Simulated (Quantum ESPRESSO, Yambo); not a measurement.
# A GW chain in Yambo: SnTe (Fm-3m), part 2 of 3

Wanted: ground state, empty states, screening and self-energy for SnTe (Fm-3m).

Quantum ESPRESSO 7.5 and Yambo 5.3.0; PBE and many-body steps on it, plane waves. Known limits of the many-body steps: not at the basis limit; model gap, bands may invert with spin-orbit coupling; no spin-orbit coupling; coarse k mesh.

So far. Step 2 (Ground state): The gap is direct, at (0.000, 0.000, -0.500). Step 3 (Bands along the symmetry lines): The gap is 0.093 eV, as in the run before at this level.

The database entry behind the starting cell differs from later determinations by our own check (about 0.3 % short), so it need not match the best structure at ambient conditions.

## Step 4: Empty states on the mesh, 4×4×4 mesh, 115 bands

Level of this step: DFT, PBE, plane waves, norm-conserving pseudopotentials (Quantum ESPRESSO).

The sums over transitions need many empty states on a uniform mesh; this step solves for them.

pw.in

```
&control
  calculation = 'nscf'
  prefix = 'x'
  outdir = 'o'
  pseudo_dir = 'pseudo'
/
&system
  ibrav = 0
  nat = 2
  ntyp = 2
  ecutwfc = 88.0
  nbnd = 115
  force_symmorphic = .true.
/
&electrons
  conv_thr = 1e-9
  electron_maxstep = 80
  diago_full_acc = .true.
  diago_thr_init = 5e-6
/
ATOMIC_SPECIES
  Sn 118.71 Sn.upf
  Te 127.6 Te.upf
CELL_PARAMETERS angstrom
  0.0000000000 3.1508500000 3.1508500000
  3.1508500000 -0.0000000000 3.1508500000
  3.1508500000 3.1508500000 -0.0000000000
ATOMIC_POSITIONS crystal
  Sn 0.0000000000 0.0000000000 0.0000000000
  Te 0.5000000000 0.5000000000 0.5000000000
K_POINTS automatic
  4 4 4 0 0 0
```

Command:

```bash
OMP_NUM_THREADS=1 mpirun -n 4 pw.x -nk 4 -in pw.in > pw.out
```

The log of the run:

```text
[banner, memory and clock lines left out]
Program PWSCF v.7.5 starts

     Atomic positions and unit cell read from directory:
     o/x.save/

     Message from routine setup:
     using ibrav=0 with symmetry is DISCOURAGED, use correct ibrav instead

     G-vector sticks info

     bravais-lattice index     =            0
     lattice parameter (alat)  =       8.4206  a.u.
     unit-cell volume          =     422.1918 (a.u.)^3
     number of atoms/cell      =            2
     number of atomic types    =            2
     number of electrons       =        46.00
     number of Kohn-Sham states=          115
     kinetic-energy cutoff     =      88.0000  Ry
     charge density cutoff     =     352.0000  Ry
     Exchange-correlation= PBE
                           (   1   4   3   4   0   0   0)

     celldm(1)=   8.420572  celldm(2)=   0.000000  celldm(3)=   0.000000
     celldm(4)=   0.000000  celldm(5)=   0.000000  celldm(6)=   0.000000

     crystal axes: (cart. coord. in units of alat)
               a(1) = (   0.000000   0.707107   0.707107 )
               a(2) = (   0.707107  -0.000000   0.707107 )
               a(3) = (   0.707107   0.707107  -0.000000 )

     reciprocal axes: (cart. coord. in units 2 pi/alat)
               b(1) = ( -0.707107  0.707107  0.707107 )
               b(2) = (  0.707107 -0.707107  0.707107 )
               b(3) = (  0.707107  0.707107 -0.707107 )
     Pseudo is Norm-conserving + core correction, Zval = 22.0
     Generated using ONCVPSP code by D. R. Hamann
     Using radial grid of 1628 points,  6 beta functions with:
     Pseudo is Norm-conserving + core correction, Zval = 24.0
     Generated using ONCVPSP code by D. R. Hamann
     Using radial grid of 1294 points,  8 beta functions with:
     Sn               22.00   118.71000     Sn( 1.00)
     Te               24.00   127.60000     Te( 1.00)

     48 Sym. Ops., with inversion, found

   Cartesian axes

     site n.     atom                  positions (alat units)
         1        Sn     tau(   1) = (   0.0000000   0.0000000   0.0000000  )
         2        Te     tau(   2) = (   0.7071068   0.7071068   0.7071068  )

     number of k points=     8
                       cart. coord. in units 2pi/alat
        k(    1) = (   0.0000000   0.0000000   0.0000000), wk =   0.0312500
        k(    2) = (   0.1767767   0.1767767  -0.1767767), wk =   0.2500000
        k(    3) = (  -0.3535534  -0.3535534   0.3535534), wk =   0.1250000
[...]
k(    7) = (  -0.7071068   0.0000000   0.0000000), wk =   0.0937500
        k(    8) = (  -0.7071068   0.3535534   0.0000000), wk =   0.1875000

     Dense  grid:    47183 G-vectors     FFT dimensions: (  54,  54,  54)

     The potential is recalculated from file :
     o/x.save/charge-density

     Starting wfcs are   26 randomized atomic wfcs +   89 random wfcs

     Band Structure Calculation

     End of band structure calculation

          k = 0.0000 0.0000 0.0000 (  5961 PWs)   bands (ev):

  -148.3226-118.5147 -98.3463 -98.3463 -98.3463 -74.2890 -74.2890 -74.2890
   -25.6109 -25.6109 -25.6075 -25.6075 -25.6075 -10.4585 -10.4585 -10.4542
   -10.4542 -10.4542  -1.3370   6.7833   9.3285   9.3285   9.3285  14.8236
    14.8236  14.8236  16.2477  16.2477  16.2477  18.3126  18.3882  18.3882
[...]
[... 3 further rows ...]
[...]
76.3607  76.3607  76.3980

          k = 0.1768 0.1768-0.1768 (  5901 PWs)   bands (ev):

  -148.3226-118.5147 -98.3463 -98.3463 -98.3463 -74.2890 -74.2890 -74.2890
[...]
[... 3 further rows ...]
[...]
75.6562  76.3413  76.9023

          k =-0.3536-0.3536 0.3536 (  5900 PWs)   bands (ev):

  -148.3226-118.5147 -98.3463 -98.3463 -98.3463 -74.2890 -74.2890 -74.2890
[...]
52.3590  52.6671  54.3267  54.3267  54.7919  54.9574  54.9574  55.9153
     [... 3 further rows ...]
    71.0876  71.6429  72.4504  72.4504  73.1475  73.1475  74.4524  74.4525
    75.5684  76.2206  76.2206

          k = 0.3536 0.0000 0.0000 (  5862 PWs)   bands (ev):

     [... further k-points ...]

     highest occupied, lowest unoccupied level (ev):    11.4833   11.5768

     XML data file, pseudopotentials, collected wavefunctions
```

It took 14 s on 4 MPI ranks of Intel Xeon 6975P-C (Granite Rapids), shared host; peak memory 0.5 GiB.

Numbers from this step:

```
gap                                                           : 0.09347 eV
k of the valence top                                          : 0, 0, -0.5
k of the conduction bottom                                    : 0, 0, -0.5
least direct gap                                              : 0.09347 eV
k points computed                                             : 8
lowest point of the top converged band, above the valence top : 62.3336 eV
```

On this mesh the gap is 0.093 eV.

## Step 5: Conversion and set-up

This step: Yambo 5.3.0; conversion and set-up on PBE, plane waves, norm-conserving pseudopotentials.

The states are converted to the many-body program's format and the q mesh is built.

Command:

```bash
(cd o/x.save; p2y > p2y.log; mv SAVE ../..); yambo > setup.log
```

The log of the run:

```text
 Yambo, version 5.3.0

 [02] CORE Variables Setup
 =========================

  [02.01] Unit cells
  ==================

  Cell kind             :  FCC
  Atoms in the cell     :  Sn  Te
  number of Sn atoms    :  1
  number of Te atoms    :  1

  List of atomic masses
  Mass of Sn    :  118.7100
  Mass of Te    :  127.6000

  List of atomic coordinates    : [cc]
  Sn1       :  0.000000  0.000000  0.000000  order 1
  Te1       :  5.954244  5.954244  5.954244  order 2

  Alat factors          :  5.954244  5.954244  5.954244 [a.u.]
  Direct lattice volume :  422.1918 [a.u.]
  Direct lattice vectors:  A[ 1 ]  A[ 2 ]  A[ 3 ]
   A[ 1 ]:  0.000000  1.000000  1.000000  [iru]
   0.000000  5.954244  5.954244  [cc]
   A[ 2 ]:  1.000000 -0.000000  1.000000  [iru]
   5.954244 -0.000000  5.954244  [cc]
   A[ 3 ]:  1.000000  1.000000 -0.000000  [iru]
   5.954244  5.954244 -0.000000  [cc]

  Recip. lattice volume :  0.587530 [a.u.]
  Recip. lattice vectors:  B[ 1 ]  B[ 2 ]  B[ 3 ]
   B[ 1 ]: -0.500000  0.500000  0.500000  [iku]
  -0.527622  0.527622  0.527622  [cc]
   B[ 2 ]:  0.500000 -0.500000  0.500000  [iku]
   0.527622 -0.527622  0.527622  [cc]
   B[ 3 ]:  0.500000  0.500000 -0.500000  [iku]
   0.527622  0.527622 -0.527622  [cc]

  [02.02] Symmetries
  ==================

  Inversion symmetry    : yes
  Spatial inversion     : yes
  Inversion index       :  25
  K-space Time-reversal : no
  Magnetic symmetries   : no
  Group table correct   : yes
  Symmetries units      :  [cc]

   [S  1]:   1.0000     -0.33839E-16 -0.33839E-16 -0.33839E-16   1.0000      0.33839E-16  0.33839E-16  0.33839E-16   1.0000
   [S  2]:  -1.0000      0.33839E-16 -0.33839E-16  0.33839E-16  -1.0000      0.33839E-16 -0.33839E-16 -0.33839E-16   1.0000
   [S  3]:  -1.0000     -0.33839E-16  0.33839E-16  0.33839E-16   1.0000     -0.33839E-16 -0.33839E-16  0.33839E-16  -1.0000
[...]
[... 36 further rows ...]
   [S 47]: -0.33839E-16   1.0000      0.33839E-16  0.33839E-16 -0.33839E-16  -1.0000       1.0000      0.33839E-16 -0.33839E-16
   [S 48]: -0.33839E-16  -1.0000     -0.33839E-16  0.33839E-16  0.33839E-16   1.0000       1.0000     -0.33839E-16  0.33839E-16

  [02.03] Reciprocal space
  ========================

  nG shells         :   424
  nG charge         :   47183
  nG WFs            :   7025
  nC WFs            :   5961
  G-vecs. in first 42 shells:  [ Number ]
     1    9   15   27   51   59   65   89  113
    137   169   181   229   259   283   307   331   339
    387   411   459   531   537   561   609   645   701
[...]
1139  1211  1243  1291  1363  1411
  ...
  Shell energy in first 42 shells:  [ mHa ]
[...]
7098.83      7238.02      7794.79      8212.37      8908.33      9325.91      9465.11      10021.9      10439.5
    10578.6      11135.4      11553.0      11692.2      12249.0      12666.5      13362.5      13780.1      13919.3
[...]
BZ  K-points                                      :   64

  K/Q-points units:
  rlu = crystal or reduced units; cc = cartesian coordinates; iku = interal k-units

  K [1]          [rlu]:  0.000000  0.000000  0.000000
         WF components:   5961
  K [2]          [rlu]: -0.66760E-18 -0.66760E-18  0.25000
         WF components:   5901
  K [3]          [rlu]:  0.13352E-17  0.13352E-17 -0.50000
         WF components:   5900
  K [4]          [rlu]: -0.24960E-17  0.25000      0.25000
         WF components:   5862
  K [5]          [rlu]:  0.28305E-16  0.25000     -0.50000
         WF components:   5867
  [... 2 further k-points ...]
  K [8]          [rlu]:  0.250000 -0.500000 -0.250000
         WF components:   5876

  [02.05] Energies & Occupations
  ==============================

  [X] === General ===
  [X] Electronic Temperature                        :  0.000000  0.000000 [eV K]
  [X] Bosonic    Temperature                        :  0.000000  0.000000 [eV K]
  [X] Finite Temperature mode                       : no
  [X] El. density                                   :  0.73527E+24 [cm-3]
  [X] Fermi Level                                   :  11.48335 [eV]

  [X] === Gaps and Widths ===
  [X] Conduction Band Min                           :  0.093469 [eV]
  [X] Valence Band Max                              :  0.000000 [eV]
  [X] Filled Bands                                  :  23
  [X] Empty Bands                                   :   24  115
  [X] Direct Gap                                    :  0.093469 [eV]
  [X] Direct Gap localized at k                     :  3
  [X] Indirect Gap                                  :  0.093469 [eV]
  [X] Indirect Gap between kpts                     :  3  3
  [X] Last valence band width                       :  3.754438 [eV]
  [X] 1st conduction band width                     :  3.246796 [eV]

  E @ K [1]:  [eV]
  -159.8060 -129.9981 -109.8296 -109.8296 -109.8296  -85.7723  -85.7723  -85.7723
  -37.09420 -37.09420 -37.09082 -37.09082 -37.09082 -21.94186 -21.94186 -21.93757
  -21.93756 -21.93756 -12.82031  -4.70001  -2.15487  -2.15487  -2.15487   3.34027
[...]
occ @ K [1]
[...]
E @ K [2]:  [eV]
[...]
occ @ K [2]
[...]
E @ K [3]:  [eV]
[...]
occ @ K [3]
[...]
E @ K [4]:  [eV]
[...]
occ @ K [4]
[...]
E @ K [5]:  [eV]
[...]
occ @ K [5]
[...]
[... 2 further k-points ...]
  E @ K [8]:  [eV]
[...]
occ @ K [8]
[...]
0.000000  0.000000  0.000000  0.000000  0.000000  0.000000  0.000000  0.000000
   0.000000  0.000000  0.000000  0.000000  0.000000  0.000000  0.000000  0.000000

 [03] Transferred momenta grid and indexing
 ==========================================

 IBZ Q-points                                      :   8
 BZ  Q-points                                      :   64

 K/Q-points units:
 rlu = crystal or reduced units; cc = cartesian coordinates; iku = interal k-units

 Q [1]          [rlu]:  0.000000  0.000000  0.000000
 Q [2]          [rlu]:  0.78548E-18  0.78548E-18  0.25000
 Q [3]          [rlu]: -0.15710E-17 -0.15710E-17 -0.50000
[...]
Q [7]          [rlu]:  0.49919E-17 -0.50000     -0.50000
 Q [8]          [rlu]:  0.250000 -0.500000 -0.250000

  [03.01] X indexes
  =================

   [03.01.01] Sigma indexes
   ========================

 [06] Game Over & Game summary
```

[end of part 2 of 3]

[Paths, hosts, dates, memory and timing lines, banners, echoed tables and standing remarks are left out of the program output.]

[Logs are printed without paths, hosts, clocks, repeated set-up lines and the standing remarks that a program may print on its own settings, such as how far it seeks lower states.]

[Runs of the session that timed out or met a known fault of the program may be left out.]

[Hosts, paths, dates, database ids (printed as entryN), source tags and the programs' standing remarks are cut or masked in the printed files.]
